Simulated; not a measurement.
# Where Sr_Cd puts its levels in the gap of SrCd2P2 (P-3m1)

Charge states of Sr_Cd in SrCd2P2 (P-3m1), set against the band edges. Model: a cell of 40 host atoms with 1 Cd taken out and 1 Sr put in.

Program: an electronic-structure code. Level of theory: place-levels on PBEsol runs: charge-transition levels and formation energies with image-charge correction and potential alignment at the atomic sites. Results are calculated unless marked as measured.

**1. Starting point**

The cell holds 40 atoms: 9 Sr, 15 Cd and 16 P. Its edges and angles: a = 8.618 Å, b = 8.618 Å, c = 14.368 Å, α = 90.0°, β = 90.0°, γ = 120.0°. It derives from SrCd2P2 (space group P-3m1). Nearest the centre at fractional (0.333, 0.667, 0.682): Sr18 at 0.00 Å, P10 at 2.62 Å, P40 at 2.62 Å, P20 at 2.62 Å, P19 at 2.75 Å, Cd7 at 3.16 Å, Cd37 at 3.16 Å, Cd17 at 3.16 Å.

Structure file:

```xyz
40
Lattice="8.6185 0.0000 0.0000 -4.3092 7.4638 0.0000 0.0000 0.0000 14.3685" Properties=species:S:1:pos:R:3 pbc="T T T"
Sr    0.0000    0.0000    0.0000
Cd    0.0000    2.4879    4.5631
Cd    2.1546    1.2440    2.6212
P     2.1546    1.2440    5.3699
P     0.0000    2.4879    1.8143
Sr    0.0000    0.0000    7.1842
Cd    0.0000    2.4879   11.7473
Cd    2.1546    1.2440    9.8054
P     2.1546    1.2440   12.5542
P     0.0000    2.4879    8.9986
Sr   -2.1546    3.7319    0.0000
Cd   -2.1546    6.2199    4.5631
Cd    0.0000    4.9759    2.6212
P     0.0000    4.9759    5.3699
P    -2.1546    6.2199    1.8143
Sr   -2.1546    3.7319    7.1842
Cd   -2.1546    6.2199   11.7473
Sr    0.0000    4.9759    9.8054
P     0.0000    4.9759   12.5542
P    -2.1546    6.2199    8.9986
Sr    4.3092    0.0000    0.0000
Cd    4.3092    2.4879    4.5631
Cd    6.4639    1.2440    2.6212
P     6.4639    1.2440    5.3699
P     4.3092    2.4879    1.8143
Sr    4.3092    0.0000    7.1842
Cd    4.3092    2.4879   11.7473
Cd    6.4639    1.2440    9.8054
P     6.4639    1.2440   12.5542
P     4.3092    2.4879    8.9986
Sr    2.1546    3.7319    0.0000
Cd    2.1546    6.2199    4.5631
Cd    4.3092    4.9759    2.6212
P     4.3092    4.9759    5.3699
P     2.1546    6.2199    1.8143
Sr    2.1546    3.7319    7.1842
Cd    2.1546    6.2199   11.7473
Cd    4.3092    4.9759    9.8054
P     4.3092    4.9759   12.5542
P     2.1546    6.2199    8.9986
```

Screening for the image-charge correction: ε∞ = (12.07, 12.07, 10.95), ε0 = (18.72, 18.72, 23.61), computed on the host (DFPT, PBEsol).

The cell's shortest repeat is 8.6 Å.

**2. Charge states**

Levels follow from differences of total energies between charge states, each relaxed by itself.

Random displacements of about 0.05 Å break the site symmetry at the start, so that the relaxation can reach a distorted minimum if there is one. Forces are taken at one point at (¼, ¼, ¼). The cell holds 1 electron more than the neutral one, with a uniform background that keeps it neutral on the whole. The electron count is odd, so at least one spin is unpaired; this run locks the moment at 1 μB.

One state's input; the others differ in charge, spin, start and seed, and in occupations where the table says so.

qm1_M1.relax/input.yaml reads:

```yaml
crystal:
  lattice:
    - [4.30924415, 0.0, 0.0]
    - [-2.15462207, 3.7319149, 0.0]
    - [0.0, 0.0, 7.18424643]
  atoms:
    - { symbol: Sr, position: [0.0, 0.0, 0.0] }
    - { symbol: Cd, position: [0.33333333, 0.66666667, 0.63515045] }
    - { symbol: Cd, position: [0.66666667, 0.33333333, 0.36484955] }
    - { symbol: P, position: [0.66666667, 0.33333333, 0.74745951] }
    - { symbol: P, position: [0.33333333, 0.66666667, 0.25254049] }
  supercell: [2, 2, 2]
  defects: [{ substitution: { at: 17, symbol: Sr } }]
total_charge: -1
basis:
  ecutwfc: 420
  xc_grid: 2
hamiltonian:
  xc: pbesol
kpoints:
  mp_grid: { grid: [1, 1, 1], shift: [0.25, 0.25, 0.25] }
magnetization:
  spin_polarized: true
  initial_magnetization: 1
  spin_locking: { lock_magnetization: hard }
scf:
  occupations: { method: fixed }
  max_iter: 60
output:
  forces: true
  charged_corrections:
    epsilon: [12.07, 12.07, 10.95]
    static_epsilon: [18.72, 18.72, 23.61]
relax:
  f_tol: 0.01
  max_steps: 80
  random_displacement: { amplitude: 0.05, seed: 9792 }
checkpoint:
  write: "../qm1_M1.relax.run"
  compress: false
  write_wavefunctions: true
  write_every: 100000
```

The run is started by

```bash
> dft run input.yaml --threads 4 --pin off --max-ram 6594MiB --backend cpu --events-out ev --progress --plain --runs-dir out
```

Defect states can disperse in a cell of this size, so the energy is taken again at a 2×2×2 shifted mesh, on the relaxed structure.

The run of this state that the levels use, under PBEsol:

qm1_M1.point/input.yaml reads:

```yaml
crystal:
  checkpoint: "../qm1_M1.relax.run"
  host: checkpoint
total_charge: -1
basis:
  ecutwfc: 420
  xc_grid: 2
hamiltonian:
  xc: pbesol
kpoints:
  mp_grid: { grid: [2, 2, 2], shift: [0.5, 0.5, 0.5] }
magnetization:
  spin_polarized: true
  initial_magnetization: 1
  spin_locking: { lock_magnetization: hard }
scf:
  occupations: { method: fermi_dirac, width: 0.01 }
  max_iter: 60
output:
  forces: true
  eigenvalues: true
  charged_corrections:
    epsilon: [12.07, 12.07, 10.95]
    static_epsilon: [18.72, 18.72, 23.61]
    defect_position: [0.333333, 0.666667, 0.682564]
  eigenstates: { localisation: true }
  populations: true
  efg: {}
  band_densities: [{ bands: [v1, v1] }, { bands: [c1, c1] }]
  write_density: true
  write_potential: true
  volumetric_format: npy
  elf: true
checkpoint:
  read: "../qm1_M1.relax.run"
  write: "../qm1_M1.point.run"
  compress: false
  write_wavefunctions: false
  write_every: 100000
```

Relaxations under PBEsol at one point at (¼, ¼, ¼); times on 4 threads of Intel Xeon Platinum 8488C (Sapphire Rapids), shared host:

| charge | moment (μB) | occupations | outcome | steps | largest displacement against the far atoms (Å) | time |
| --- | --- | --- | --- | --- | --- | --- |
| −1 | 1 | fixed | converged | 16 | 0.56 | 3.1 min |
| 0 | 0 | fixed | converged | 7 | 0.19 | 41 s |
| +1 | 1 | fixed | converged | 6 | 0.21 | 73 s |

Single points under PBEsol at a 2×2×2 shifted mesh; times on 4 threads of Intel Xeon Platinum 8488C (Sapphire Rapids), shared host:

| charge | moment (μB) | occupations | outcome | time |
| --- | --- | --- | --- | --- |
| −1 | 1 | fermi-dirac | converged | 2 min |
| 0 | 0 | fermi-dirac | converged | 46 s |
| +1 | 1 | fermi-dirac | converged | 90 s |

Distances (Å) from Sr18 to the nearest atoms after relaxation with PBEsol:

| charge | moment (μB) | 1. | 2. | 3. | 4. | 5. | 6. |
| --- | --- | --- | --- | --- | --- | --- | --- |
| −1 | 1 | P 2.78 | P 2.82 | P 2.86 | P 2.87 | Cd 3.09 | Cd 3.24 |
| 0 | 0 | P 2.75 | P 2.78 | P 2.79 | P 2.79 | Cd 3.17 | Cd 3.20 |
| +1 | 1 | P 2.76 | P 2.79 | P 2.80 | P 2.80 | Cd 3.18 | Cd 3.21 |

**3. Levels against the band edges, PBEsol**

A charged cell interacts with its images and the background, and its potential has another zero than the host's. place-levels removes the first by a point-charge model, screened by the static dielectric constant since the ions have relaxed around the charge, and the second by comparing potentials at atoms far from the defect.

The host is a run of the defect-free crystal in the same cutoffs, grids and k-points, so that basis and sampling errors cancel in part in the differences. The host is run in a cell of 5 atoms on a matching mesh. Its band edges are searched through the zone by a band path, so the gap is smaller than, or equal to, that on the mesh. Chemical potentials are energies per atom of Cd (hcp) and Sr (fcc), run with the same functional and cutoff.

levels.point.yaml reads:

```yaml
host:
  run: host.point.run
states: [qm1_M1.point.run, q0.point.run, qp1_M1.point.run]
geometry_from:
  qm1_M1.point.run: qm1_M1.relax.run
  q0.point.run: q0.relax.run
  qp1_M1.point.run: qp1_M1.relax.run
  host.point.run: host.relax.run
chemical_potentials:
  Cd:
    energy: -8184.064805
    dataset: <sha256 of the dataset>
  Sr:
    energy: -3492.215259
    dataset: "<sha256 of the dataset>"
```

The run is started by

```bash
> dft place-levels levels.point.yaml -- --threads 4 --pin off --max-ram 6594MiB
```

Numbers of over 12 decimals in the logs are rounded to 6 here.

The log of the run:

```text
[... repeated set-up lines and file paths are left out, and long positions are rounded to six places ...]
(+1/0) 0.000 eV above the valence edge (-0.437 eV without the band-filling correction), 0.787 eV under the conduction edge
(0/-1) 1.168 eV above the valence edge (+1.467 eV without the band-filling correction), in the conduction band
formation energy of charge +1: -0.497 eV with the Fermi level at the valence edge
formation energy of charge 0: -0.497 eV with the Fermi level at the valence edge
formation energy of charge -1: +0.671 eV with the Fermi level at the valence edge
  edges by pbesol, gap 0.787 eV; the host is sampled to repeats of 17.24 Å
  the defect's cells are sampled to repeats of 17.24 Å, like sampling
  charge +1: -166066.3659 eV with its correction of +0.025 eV, at epsilon [18.72, 18.72, 23.61], aligned at sites: -0.0710 eV, mean over 29 atomic sites at or beyond 4.31 Å from the host's site at [0.3330, 0.6653, 0.6810] by the defect at [0.3333, 0.6667, [...]
  states[2] (qp1_M1.point.run): levels filled in part (TS 0.005 eV): its energy is of no whole electron's
  charge 0: +0.000 eV for its dipole among its images, -0.005 omitted
  charge -1: -166045.6224 eV with its correction of +0.075 eV, at epsilon [18.72, 18.72, 23.61], aligned at sites: +0.0209 eV, mean over 29 atomic sites at or beyond 4.31 Å from the host's site at [0.3330, 0.6653, 0.6810] by the defect at [0.3333, 0.6667, [...]
  states[0] (qm1_M1.point.run): levels filled in part (TS 0.004 eV): its energy is of no whole electron's
  of states[2] (qp1_M1.point.run): how wide its charge is, is not read beside other atoms or cores, and a band state would take no correction. [...]
  of states[1] (q0.point.run): its sublattices stand up to 0.0138 Å off the host's, which by the two runs' forces adds about -0.02 eV to its energy against the host's, and moves the band edges: relax the crystal first, and build the cells on it; [...]
  of states[0] (qm1_M1.point.run): how wide its charge is, is not read beside other atoms or cores, and a band state would take no correction. [...]
```

Wall time 0.17 s (4 threads of Intel Xeon Platinum 8488C (Sapphire Rapids), shared host).

Under PBEsol the gap is 0.79 eV, (+1/0) 0.00 (with band filling), (0/−1) 1.17 (outside the gap) (with band filling) eV.

Levels between the charges placed, in eV above the valence top:

|  | gap (eV) | (+1/0) | (0/−1) |
| --- | --- | --- | --- |
| PBEsol | 0.79 | 0.00 | 1.17 |

Corrections by state:

| charge | moment (μB) | image terms and alignment (eV) | band filling (eV) | ε used | over the lowest of its charge, as the program ranks them, band filling apart (eV) |
| --- | --- | --- | --- | --- | --- |
| +1 | 1.0 | 0.025 | -0.437 | principal values (18.72, 18.72, 23.61) | 0.000 |
| 0 | 0.0 | 0.000 | - | - | 0.000 |
| −1 | 1.0 | 0.075 | -0.299 | principal values (18.72, 18.72, 23.61) | 0.000 |

From the program's caveats on the states, each cut to its opening words:

- charge +1 (1 μB), −1 (1 μB): how wide its charge is, is not read beside other atoms or cores, and a band state would take no correction
- charge +1 (1 μB): a band-filling correction moves a carrier to the host's band edge, which changes its energy by -0.437 eV
- charge +1 (1 μB): the host's ions (past the first shell or, of a walk that freed a part, those that it held) aren't shown at rest: they stand up to 0.129 Å off their sites, 1.70 [...]
- charge +1 (1 μB): its displacements don't fall off away from the defect: farther atoms stand 0.045 Å off the host's places
- charge +1 (1 μB): its moments are held at its close (magnetization.spin_locking), by a field of 0.071 eV a Bohr magneton, and its energy and levels are of the state that this [...]
- charge 0: its sublattices stand up to 0.0138 Å off the host's, which by the two runs' forces adds about -0.02 eV to its energy against the host's, and moves the band [...]
- charge 0: its displacements don't fall off away from the defect: farther atoms stand 0.037 Å off the host's places
- charge −1 (1 μB): a band-filling correction moves a carrier to the host's band edge, which changes its energy by -0.299 eV
- charge −1 (1 μB): the host's ions (past the first shell or, of a walk that freed a part, those that it held) aren't shown at rest: they stand up to 0.315 Å off their sites, 2.36 [...]
- charge −1 (1 μB): its sublattices stand up to 0.0274 Å off the host's, which by the two runs' forces adds about +0.03 eV to its energy against the host's, and moves the band [...]
- charge −1 (1 μB): its displacements don't fall off away from the defect: farther atoms stand 0.09 Å off the host's places
- charge −1 (1 μB): its moments are held at its close (magnetization.spin_locking), by a field of 0.005 eV a Bohr magneton, and its energy and levels are of the state that this [...]

Formation energies (eV), elemental references (Δμ(Cd) = 0.00 eV, Δμ(Sr) = 0.00 eV):

| charge | Fermi level at the valence top | at the conduction bottom |
| --- | --- | --- |
| +1 | -0.50 | 0.29 |
| 0 | -0.50 | -0.50 |
| −1 | 0.67 | -0.12 |

**4. place-levels, LDA**

LDA on the same structure is run to see how far the result rests on the functional, though not on the errors that semilocal functionals share; the sampling changes too, to one point at (¼, ¼, ¼), so differences hold both changes.

qm1_M1.lda/input.yaml reads:

```yaml
crystal:
  checkpoint: "../qm1_M1.relax.run"
  host: checkpoint
total_charge: -1
basis:
  ecutwfc: 420
  xc_grid: 2
hamiltonian:
  xc: lda
kpoints:
  mp_grid: { grid: [1, 1, 1], shift: [0.25, 0.25, 0.25] }
magnetization:
  spin_polarized: true
  initial_magnetization: 1
  spin_locking: { lock_magnetization: hard }
scf:
  occupations: { method: fermi_dirac, width: 0.01 }
  max_iter: 60
output:
  forces: true
  eigenvalues: true
  charged_corrections:
    epsilon: [12.07, 12.07, 10.95]
    static_epsilon: [18.72, 18.72, 23.61]
    defect_position: [0.333333, 0.666667, 0.682564]
checkpoint:
  write: "../qm1_M1.lda.run"
  compress: false
  write_wavefunctions: false
  write_every: 100000
```

Elapsed: 23 s, on 4 threads; peak memory 2.7 GiB.

levels.lda.yaml reads:

```yaml
host:
  run: host.lda.run
states: [qm1_M1.lda.run, q0.lda.run, qp1_M1.lda.run]
geometry_from:
  qm1_M1.lda.run: qm1_M1.relax.run
  q0.lda.run: q0.relax.run
  qp1_M1.lda.run: qp1_M1.relax.run
  host.lda.run: host.relax.run
chemical_potentials:
  Cd:
    energy: -8117.890666
    dataset: <sha256 of the dataset>
  Sr:
    energy: -3444.31891
    dataset: "<sha256 of the dataset>"
```

The run is started by

```bash
> dft place-levels levels.lda.yaml -- --threads 4 --pin off --max-ram 6594MiB
```

The log of the run:

```text
(+1/0) 0.001 eV beneath the valence edge (-0.523 eV without the band-filling correction), in the valence band
[...]
formation energy of charge +1: -0.507 eV with the Fermi level at the valence edge
formation energy of charge 0: -0.508 eV with the Fermi level at the valence edge
formation energy of charge -1: +0.583 eV with the Fermi level at the valence edge
  edges by lda, gap 0.700 eV; the host is sampled to repeats of 14.93 Å
[... the lines on each state left out ...]
```

Elapsed: 0.15 s, on 4 threads.

Under LDA the gap is 0.70 eV, (+1/0) 0.00 (with band filling), (0/−1) 1.09 (outside the gap) (with band filling) eV; the stage before (PBEsol, at other k-points) gave a gap of 0.79 eV and levels within 0.08 eV of these.

**5. Side by side**

Levels between neighbouring charges, in eV above each run's own valence top:

|  | gap (eV) | (+1/0) | (0/−1) | CPU time a state at this stage (restarts are quicker than cold starts) |
| --- | --- | --- | --- | --- |
| PBEsol, 2×2×2 shifted mesh | 0.79 | 0.00 | 1.17 | 5.4 min |
| LDA on PBEsol structures, (¼, ¼, ¼) | 0.70 | 0.00 | 1.09 | 72 s |

**6. What came out**

| Quantity | Value |
| --- | --- |
| gap of the host | 0.79 eV (PBEsol) |
| level (plus 1/0) | 0.00 eV above the valence top (-0.44 eV above the valence top without the band-filling term) |
| level (0/minus 1) | 1.17 eV above the valence top, past the conduction bottom (1.47 eV above the valence top without the band-filling term) |
| lowest of the charges placed, just above the valence top (0.02 eV) | 0 |
| lowest of the charges placed, just below the conduction bottom (0.02 eV) | 0 |
| lowest formation energy at mid-gap of the charges run, elemental references | -0.50 eV |

What this shows: Of the charges placed (−1, 0 and +1), 0 is the lowest from 0.02 eV above the valence top to 0.02 eV below the conduction bottom, a gap of 0.79 eV. States placed: +1 at 1 μB; 0 at 0 μB; −1 at 1 μB. Other spin states or structures, where not listed, weren't placed. The program finds carriers beyond a band edge of the host and adds a band-filling term at charge −1 (-0.30 eV) and +1 (-0.44 eV); steps to such a charge show no bound level, and a defect level inside a band would be read the same way. The lowest formation energy (elemental references) is negative across the gap, so the defect would form by itself: these chemical potentials lie beyond what competing compounds allow, or the host is unstable against it. Limits: the images are only 8.6 Å apart; PBEsol makes the gap too small and tends to spread out bound carriers; spin–orbit coupling, which can matter with heavy atoms, is left out; force components of up to 0.34 eV/Å remain in a run at the final settings.

[Logs are printed without paths, hosts, clocks, repeated set-up lines and the standing remarks that a program may print on its own settings, such as how far it seeks lower states.]

[Hosts, paths, dates, database ids (printed as entryN), source tags and the programs' standing remarks are cut or masked in the printed files.]

[Where a table of states has a column of steps, it counts the stored structures, which are thinned; the runs took as many ionic steps or more.]

[A defect's name tells the site on which it was built; relaxed atoms can leave that site.]

[For some hosts the program warned that the k-mesh of the response run may be too coarse for force constants and the static dielectric constant; such warnings are not shown here.]
